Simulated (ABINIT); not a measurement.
# A GW chain in ABINIT: MgF2 (Sellaite), part 3 of 3

Aim: the G0W0 gap of MgF2 (Sellaite) on PBE, step by step.

ABINIT 10.8.3; PBE and many-body steps on it, plane waves. Known limits of the many-body steps: not at the basis limit; coarse k mesh.

So far. Step 3 (Bands along the symmetry lines): The gap is 7.152 eV, as in the run before at this level. Step 4 (Empty states on the mesh, 4×4×4 mesh, 74 bands): On this mesh the gap is 7.152 eV.

**5. Screening, 4×4×4 mesh, 68 bands, screening to 98 eV**

The RPA dielectric matrix is built and inverted for each q.

This step: RPA screening on PBE, plane waves, norm-conserving pseudopotentials.

The input, run.abi:

```
acell 3*1.0 Angstrom
rprim 
  4.625000000000 0.000000000000 0.000000000000
  0.000000000000 4.625000000000 0.000000000000
  0.000000000000 0.000000000000 3.052000000000
ntypat 2
znucl 12 9
natom 6
typat 1 1 2 2 2 2
xred 
  0.000000000000 0.000000000000 0.000000000000
  0.500000000000 0.500000000000 0.500000000000
  0.303000000000 0.303000000000 0.000000000000
  0.197000000000 0.803000000000 0.500000000000
  0.697000000000 0.697000000000 0.000000000000
  0.803000000000 0.197000000000 0.500000000000
pp_dirpath "pseudos"
pseudos "Mg.upf, F.upf"
ecut 38
ngkpt 4 4 4
nshiftk 1
shiftk 0 0 0
kptopt 1
chksymbreak 0
istwfk *1
occopt 1
irdwfk 1
optdriver 3
nband 68
ecuteps 3.6
inclvkb 2
awtr 1
symchi 1
indata_prefix "in"
outdata_prefix "out"
tmpdata_prefix "tmp"
```

Run with:

```
OMP_NUM_THREADS=1 mpirun -n 4 abinit run.abi > log
```

Numbers of over 12 decimals in the logs are rounded to 6 here.

What it wrote:

```text
.Version 10.8.3 of ABINIT. v10.8.2 released Aug 2026.

 Symmetries : space group P4_2/m n m (#136); Bravais tP (primitive tetrag.)
[... echo of the input left out ...]
== DATASET  1 ==================================================================
-   mpi_nproc: 4, omp_nthreads: 1 (-1 if OMP is not activated)

--- !DatasetInfo
iteration_state: {dtset: 1, }
dimensions: {natom: 6, nkpt: 18, mband: 68, nsppol: 1, nspinor: 1, nspden: 1, mpw: 4960, }
cutoff_energies: {ecut:  38.0, pawecutdg:  -1.0, }
electrons: {nelect:   4.80000000E+01, charge:   0.00000000E+00, occopt:   1.00000000E+00, tsmear:   1.00000000E-02, }

 SCREENING: Calculation of the susceptibility and dielectric matrices

 Based on a program developped by R.W. Godby, V. Olevano, G. Onida, and L. Reining.
 Incorporated in ABINIT by V. Olevano, G.-M. Rignanese, and M. Torrent.
.Using double precision arithmetic ; gwpc =  8

[... cell and pseudopotentials left out ...]
--------------------------------------------------------------------------------

 ==== K-mesh for the wavefunctions ====
 Number of points in the irreducible wedge :    18
[... list of points left out ...]
 Together with 16 symmetry operations and time-reversal symmetry
 yields    64 points in the full Brillouin Zone.

 ==== Q-mesh for the screening function ====
 Number of points in the irreducible wedge :    18
[... list of points left out ...]
 Together with 16 symmetry operations and time-reversal symmetry
 yields    64 points in the full Brillouin Zone.

 setmesh: FFT mesh size selected  =    32x   32x   24
          total number of points  =        24576

 vcoul_init : cutoff-mode = AUXILIARY_FUNCTION
 q-points for optical limit:   1
     1)      0.000010    0.000020    0.000030

- screening: taking advantage of time-reversal symmetry
- Maximum band index for partially occupied states nbvw = 24
- Remaining bands to be divided among processors   nbcw = 44
- Number of bands treated by each node ~11

 Number of electrons calculated from density =   48.0000; Expected =   48.0000
 average of density, n =  0.108952
 r_s =    1.2988
 omega_plasma =   31.8401 [eV]

 calculating chi0 at frequencies [eV] :
  1    0.000000E+00    0.000000E+00
  2    0.000000E+00    3.184006E+01

--------------------------------------------------------------------------------
  q-point number  1        q = ( 0.000000, 0.000000, 0.000000) [r.l.u.]
--------------------------------------------------------------------------------
[... chi0 elements left out ...]
 For q-point:  0.000010 0.000020 0.000030
  dielectric constant =   1.9293
  dielectric constant without local fields =   2.0020

  Average fulfillment of the sum rule on Im[epsilon] for q-point    1 :     28.75  [%]
[... wings left out ...]
  q-point number  2        q = ( 0.250000, 0.000000, 0.000000) [r.l.u.]
--------------------------------------------------------------------------------
[... chi0 elements left out ...]
  Average fulfillment of the sum rule on Im[epsilon] for q-point    2 :     40.48  [%]

 [... 16 further q-points ...]
```

Run time: 3.6 min. Hardware: 4 MPI ranks of Intel Xeon Platinum 8259CL at 2.50GHz (Skylake/Cascade Lake), shared host; peak memory 1.5 GiB.

Numbers from this step:

```
ε∞ with local fields, on this mesh, along the program's q direction : 1.929
the same without local fields                                       : 2.002
plasma frequency                                                    : 31.84 eV
plane waves in the screening matrix                                 : 145
```

Local fields lower ε∞ by 4 %. On a Γ-centred mesh this coarse the value itself is usually too large, while a short band sum pulls it down.

**6. Self-energy, 4×4×4 mesh, 68 bands, screening to 98 eV**

The self-energy is evaluated for the states that the input lists, and the levels follow from it, in one-shot runs by the linearised quasiparticle equation.

This step: G0W0 on PBE, plane waves, norm-conserving pseudopotentials.

Edit run.abi of step 5 so:

```diff
@@ -27,8 +27,15 @@
 irdwfk 1
-optdriver 3
+optdriver 4
 nband 68
+gwcalctyp 0
+ecutsigx 38
+symsigma 1
+nkptgw 1
+kptgw 
+  0.0000000000 0.0000000000 0.0000000000
+bdgw 
+  22 27
 ecuteps 3.6
-inclvkb 2
-awtr 1
-symchi 1
+irdscr 1
+ppmodel 1
 indata_prefix "in"
```

What it wrote:

```text
.Version 10.8.3 of ABINIT. v10.8.2 released Aug 2026.

 Symmetries : space group P4_2/m n m (#136); Bravais tP (primitive tetrag.)
[... echo of the input left out ...]
== DATASET  1 ==================================================================
-   mpi_nproc: 4, omp_nthreads: 1 (-1 if OMP is not activated)

--- !DatasetInfo
iteration_state: {dtset: 1, }
dimensions: {natom: 6, nkpt: 18, mband: 68, nsppol: 1, nspinor: 1, nspden: 1, mpw: 4960, }
cutoff_energies: {ecut:  38.0, pawecutdg:  -1.0, }
electrons: {nelect:   4.80000000E+01, charge:   0.00000000E+00, occopt:   1.00000000E+00, tsmear:   1.00000000E-02, }

 SIGMA: Calculation of the GW corrections

 Based on a program developped by R.W. Godby, V. Olevano, G. Onida, and L. Reining.
 Incorporated in ABINIT by V. Olevano, G.-M. Rignanese, and M. Torrent.
.Using double precision arithmetic ; gwpc =  8

[... cell and pseudopotentials left out ...]
--------------------------------------------------------------------------------

 ==== K-mesh for the wavefunctions ====
 Number of points in the irreducible wedge :    18
[... list of points left out ...]
 Together with 16 symmetry operations and time-reversal symmetry
 yields    64 points in the full Brillouin Zone.

 ==== Q-mesh for screening function ====
 Number of points in the irreducible wedge :    18
[... list of points left out ...]
 Together with 16 symmetry operations and time-reversal symmetry
 yields    64 points in the full Brillouin Zone.

 vcoul_init : cutoff-mode = AUXILIARY_FUNCTION
 q-points for optical limit:   1
     1)      0.000010    0.000020    0.000030
 setmesh: FFT mesh size selected  =    50x   50x   36
          total number of points  =        90000

 Number of electrons calculated from density =   48.0000; Expected =   48.0000
 average of density, n =  0.108952
 r_s =    1.2988
 omega_plasma =   31.8401 [eV]

 === KS Band Gaps ===
  >>>> For spin  1
   Minimum direct gap =   7.1515 [eV], located at k-point      :   0.0000  0.0000  0.0000
   Fundamental gap    =   7.1515 [eV], Top of valence bands at :   0.0000  0.0000  0.0000
                                       Bottom of conduction at :   0.0000  0.0000  0.0000
 SIGMA fundamental parameters:
 PLASMON POLE MODEL  1
 number of plane-waves for SigmaX                 4905
 number of plane-waves for SigmaC and W            145
 number of plane-waves for wavefunctions          4905
 number of bands                                    68
 number of independent spin polarizations            1
 number of spinorial components                      1
 number of k-points in IBZ                          18
 number of q-points in IBZ                          18
 number of symmetry operations                      16
 number of k-points in BZ                           64
 number of q-points in BZ                           64
 number of frequencies for dSigma/dE                 9
 frequency step for dSigma/dE [eV]                0.25
 number of omega for Sigma on real axis              0
 max omega for Sigma on real axis  [eV]           0.00
 zcut for avoiding poles [eV]                     0.10

 EPSILON^-1 parameters (SCR file):
 dimension of the eps^-1 matrix on file            145
 dimension of the eps^-1 matrix used               145
 number of plane-waves for wavefunctions          4905
 number of bands                                    68
 number of q-points in IBZ                          18
 number of frequencies                               2
 number of real frequencies                          1
 number of imag frequencies                          1

 matrix elements of self-energy operator (all in [eV])

 Perturbative Calculation

--- !SelfEnergy_ee
iteration_state: {dtset: 1, }
kpoint     : [   0.000,    0.000,    0.000, ]
spin       : 1
KS_gap     :    7.151
QP_gap     :   11.303
Delta_QP_KS:    4.151
data: !SigmaeeData |
     Band     E0 <VxcDFT>   SigX SigC(E0)      Z dSigC/dE  Sig(E)    E-E0       E
       22  -0.260 -23.179 -30.856   4.832   0.837  -0.194 -25.561  -2.382  -2.641
       23  -0.260 -23.179 -30.856   4.832   0.837  -0.194 -25.561  -2.382  -2.641
       24   0.068 -23.230 -31.033   4.931   0.836  -0.196 -25.631  -2.402  -2.334
       25   7.219 -11.043  -6.580  -2.524   0.903  -0.108  -9.294   1.750   8.969
       26  12.373 -10.209  -5.029  -2.763   0.901  -0.110  -8.032   2.177  14.550
       27  12.373 -10.209  -5.029  -2.763   0.901  -0.110  -8.032   2.177  14.550

== END DATASET(S) ==============================================================
================================================================================

 -outvars: echo values of variables after computation  --------
           etotal      0.0000000000E+00
            nband          68
             nkpt          18
          spgroup         136
 [... the other variables as echoed above ...]

 Calculation completed.
```

The job ended after 11 s (4 MPI ranks; peak memory 1.3 GiB; 41 s of CPU time).

Numbers from this step:

```yaml
g0w0_gap_on_the_points_computed: 11.30 eV
starting_gap_on_the_mesh: 7.152 eV
k_of_the_valence_top: 0, 0, 0
k_of_the_conduction_bottom: 0, 0, 0
z_at_the_valence_top: 0.836
z_at_the_conduction_bottom: 0.903
least_direct_g0w0_gap_on_the_computed_points: 11.30 eV
```

The gap on the mesh goes from 7.15 eV to 11.30 eV, a correction of +4.15 eV.

Limits: finite bands, cutoff and mesh; coarse k mesh. v1 is the top filled band, c1 the lowest empty one. Levels before and after the correction, in eV, zero at the valence-band top of each column:

```
           conduction bottom  valence top
Kohn-Sham               7.15         0.00
     G0W0              11.30         0.00
```

```
             level  energy (eV)
Kohn-Sham  Γ v3-v2       -0.327
Kohn-Sham     Γ v1        0.000
Kohn-Sham     Γ c1        7.152
Kohn-Sham  Γ c2-c3       12.305
     G0W0  Γ v3-v2       -0.307
     G0W0     Γ v1        0.000
     G0W0     Γ c1       11.303
     G0W0  Γ c2-c3       16.884
```

**7. Where the time went**

Times are wall times on 4 MPI ranks of Intel Xeon Platinum 8259CL at 2.50GHz (Skylake/Cascade Lake), shared host, good to a factor of about two.

```
                          step     time  share  memory (GiB)
                  ground state     60 s   14 %          0.39
bands along the symmetry lines     88 s   20 %          0.47
      empty states on the mesh     58 s   14 %          0.41
                     screening  3.6 min   50 %           1.5
                   self-energy     11 s    2 %           1.3
```

**8. What came out**

| Quantity | Value |
| --- | --- |
| PBE gap | 7.15 eV, direct |
| G0W0 gap on the mesh | 11.30 eV |
| GW settings | 4×4×4 mesh, 68 bands, screening to 98 eV, Godby-Needs plasmon pole |
| known limits | not at the basis limit; coarse k mesh |

**Reading.** G0W0 moves the gap on the mesh from 7.15 eV to 11.30 eV (+4.15 eV), with Z of 0.84 and 0.90 at the edges. Local fields lower the RPA ε∞ on this mesh from 2.00 to 1.93; a Γ-centred mesh this coarse tends to raise both, most where the direct gap is narrow, while a short band sum lowers them. Only 1 of the mesh's irreducible points was corrected, so a valley elsewhere could overtake. The dearest step here is «screening». Bands and cutoff are finite, so the gap is not at the basis limit. The miss can reach some tenths of an eV and take either sign; the mesh is an error of its own. In the G0W0 run levels were corrected at 1 k point alone, so a gap called «on the mesh» is the least over those, and an edge elsewhere would be missed. The 4×4×4 mesh is coarse for this cell, which bears on the long-range parts of exchange and screening.

[Paths, hosts, dates, memory and timing lines, banners, echoed tables and standing remarks are left out of the program output.]

[Logs are printed without paths, hosts, clocks, repeated set-up lines and the standing remarks that a program may print on its own settings, such as how far it seeks lower states.]

[Runs of the session that timed out or met a known fault of the program may be left out.]

[Hosts, paths, dates, database ids (printed as entryN), source tags and the programs' standing remarks are cut or masked in the printed files.]

[G0W0 gaps are taken among the corrected bands and points alone; a level outside them can change the order at an edge.]

[Where the unnamed code stands beside ABINIT at settings called matched, ABINIT's density can come from a denser mesh and the files from another edition; pairs whose starting gaps differed by over 0.03 eV were left out, so agreement reads better than it is.]
